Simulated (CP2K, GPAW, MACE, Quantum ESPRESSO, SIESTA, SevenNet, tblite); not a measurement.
**Site energies of a vacancy of O in glassy B2O3 (120 atoms) across programs**

At which of several sites of glassy B2O3 (120 atoms) does a vacancy of O cost least, and do cheaper methods find the same site as plane waves?

Results are calculated, not measured.

### 1. The structure

The cell holds 120 atoms (48 B and 72 O), with edges of 11.55, 11.55 and 11.55 Å. Recipe: 120 atoms (48 B, 72 O) placed at random at 1.8 g/cm³, melted at 3000 K for 20 ps at fixed volume with the Buckingham and Coulomb pair potential of Guillot and Sator (Geochim. Cosmochim. Acta 71, 1249 (2007)) with the boron terms of Wang et al. (J. Non-Cryst. Solids 498, 294 (2018)). Quenched from 3000 K to 300 K at 20 K/ps and fixed volume, held 5 ps. The starting density is a measured one. Then the atoms were relaxed with SevenNet 0 in the fixed cell.

### 2. The reference input

Quantum ESPRESSO 7.5: Kohn-Sham DFT, PBE, SSSP efficiency 1.3.0 pseudopotentials, plane waves. Its input, pw.in, for the unchanged cell:

```
&control
  calculation = 'scf'
  pseudo_dir = './pseudo'
  outdir = './tmp'
  disk_io = 'none'
  tprnfor = .true.
  tstress = .true.
/
&system
  ibrav = 0
  nat = 120
  ntyp = 2
  ecutwfc = 60
  ecutrho = 480
  nosym = .true.
  occupations = 'smearing'
  smearing = 'fd'
  degauss = 0.003675
/
&electrons
  conv_thr = 6.0e-07
  electron_maxstep = 100
  mixing_beta = 0.4
  mixing_mode = 'plain'
  diagonalization = 'david'
/
ATOMIC_SPECIES
B 10.810 B.upf
O 15.999 O.upf
CELL_PARAMETERS angstrom
11.55140 0.00000 0.00000
0.00000 11.55140 0.00000
0.00000 0.00000 11.55140
ATOMIC_POSITIONS crystal
B 0.57034 0.84038 0.03469
B 0.94379 0.37240 0.45338
B 0.90785 0.54161 0.58543
B 0.02926 0.62499 0.91458
[... 114 atom lines left out ...]
O 0.40190 0.24231 0.32188
O 0.55273 0.42677 0.54791
K_POINTS gamma
```

```console
$ OMP_NUM_THREADS=1 mpirun -np 4 pw.x -in pw.in > output.txt
```

Run time: 3.9 min. Hardware: 4 MPI ranks of Arm Neoverse V1, shared host; peak memory 4.9 GiB.

It converged with an r.m.s. force component of 0.057 eV/Å and a pressure of -1.9 GPa.

### 3. Programs and settings

The levels share the cells and solve them as single points, though not every level runs every cell. CPU time is summed over a level's finished runs, on a host shared with the other runs, so it is rough; the force column is the median over cells of the r.m.s. difference of force components from the reference.

| level | basis or training data | k-points | runs finished | CPU time | peak memory (GiB) | force difference (meV/Å) |
| --- | --- | --- | --- | --- | --- | --- |
| QE, PBE | plane waves, SSSP efficiency, 60/480 Ry | Γ | 4 of 4 | 57 min | 4.9 | reference |
| CP2K double zeta, PBE | DZVP-MOLOPT-SR, GTH-PBE potentials, 600 Ry | Γ | 3 of 3 | - | - | 104 |
| GPAW dzp, PBE | dzp orbitals, PAW, h 0.18 Å | Γ | 3 of 3 | - | - | 193 |
| SIESTA DZP, PBE | DZP orbitals, shift 0.01 Ry, mesh 500 Ry | Γ | 3 of 3 | - | - | 95 |
| tblite GFN1-xTB | tight binding with its own dispersion term | Γ | 3 of 3 | - | - | 151 |
| MACE MP-0b2 small | trained on PBE(+U) plane-wave data | - | 4 of 4 | - | - | 87 |
| SevenNet 0 | trained on PBE(+U) plane-wave data | - | 4 of 4 | - | - | 69 |

The reference's own r.m.s. force component runs from 57 to 94 meV/Å over these cells. SevenNet 0 relaxed the atoms, so in the cells that it relaxed its own forces are small, and its entry isn't an independent test there.

### 4. The sites

Each changed cell was relaxed with SevenNet 0 before the single points. Neighbours are the site's nearest atoms before the change.

```tsv
site	nearest atoms	their mean distance (Å)	atoms within 6 Å	largest move on relaxing (Å)	longest force left in the reference (eV/Å)
O86	B2	1.36	69	0.75	0.29
O101	B2	1.38	73	1.06	0.82
O84	B2	1.39	74	0.92	0.39
```

### 5. Site energies

All changed cells hold the same atoms, so within one level their energies compare with no chemical potential. Energies in eV, less that of O86, the reference's cheapest site; the last column is the largest deviation from the reference once each row's mean is taken off.

```tsv
level	O86	O101	O84	cheapest	largest deviation
QE, PBE	0.00	0.33	0.68	O86	-
CP2K double zeta, PBE	0.00	0.30	0.69	O86	0.03
GPAW dzp, PBE	0.00	0.28	0.68	O86	0.04
SIESTA DZP, PBE	0.00	0.40	0.67	O86	0.05
tblite GFN1-xTB	0.00	0.47	0.75	O86	0.07
MACE MP-0b2 small	0.00	0.20	0.52	O86	0.10
SevenNet 0	0.00	0.35	0.53	O86	0.11
```

### 6. Outcome

In the reference the cheapest site is O86 (B2) and the dearest O84 (B2), 0.68 eV higher. All 6 other levels pick the same cheapest site, and all give the whole order. CP2K double zeta, PBE follows the reference most closely (0.03 eV at worst) and SevenNet 0 least (0.11 eV).

The other programs at PBE deviate by 0.05 eV at most, the learned potentials by 0.10 to 0.11 eV. The reference's gap of 5.38 eV in the unchanged cell becomes 4.06 eV (O86), 4.79 eV (O101) and 4.28 eV (O84).

**Limits.** The geometries are those of SevenNet 0; forces of up to 0.82 eV/Å remain in the reference, so relaxing in DFT would lower the energies, by amounts that can differ from site to site and can change the order. For SevenNet 0 alone these are relaxed energies. Defects interact with their periodic images. Atoms moved by over 1 Å in some relaxations, so part of the differences can come from the host's rearranging. The reference has no spin polarisation, so cut bonds at a vacancy can't carry moments. Only 3 of the 72 O sites are compared. Learned potentials don't solve for electrons, so the charge or spin state of a defect can't be set in them. The quench rate of 20 K/ps is many orders above laboratory rates, so the cell is likely richer in defects and strain than a real sample. The reference samples only Γ, in a cell whose shortest periodic width is 12 Å. The reference isn't exact: its cutoffs and mesh weren't converged further here. SIESTA's automatically made basis is far from complete, and its potentials were converted by us (checked for H, C, O, Si, Ge and Ca alone). Where levels are smeared, the DFT runs use Fermi–Dirac occupations at 580 K (0.05 eV), and energies are free energies.

[Logs are printed without paths, hosts, clocks, repeated set-up lines and the standing remarks that a program may print on its own settings, such as how far it seeks lower states.]

[Hosts, paths, dates, database ids (printed as entryN), source tags and the programs' standing remarks are cut or masked in the printed files.]
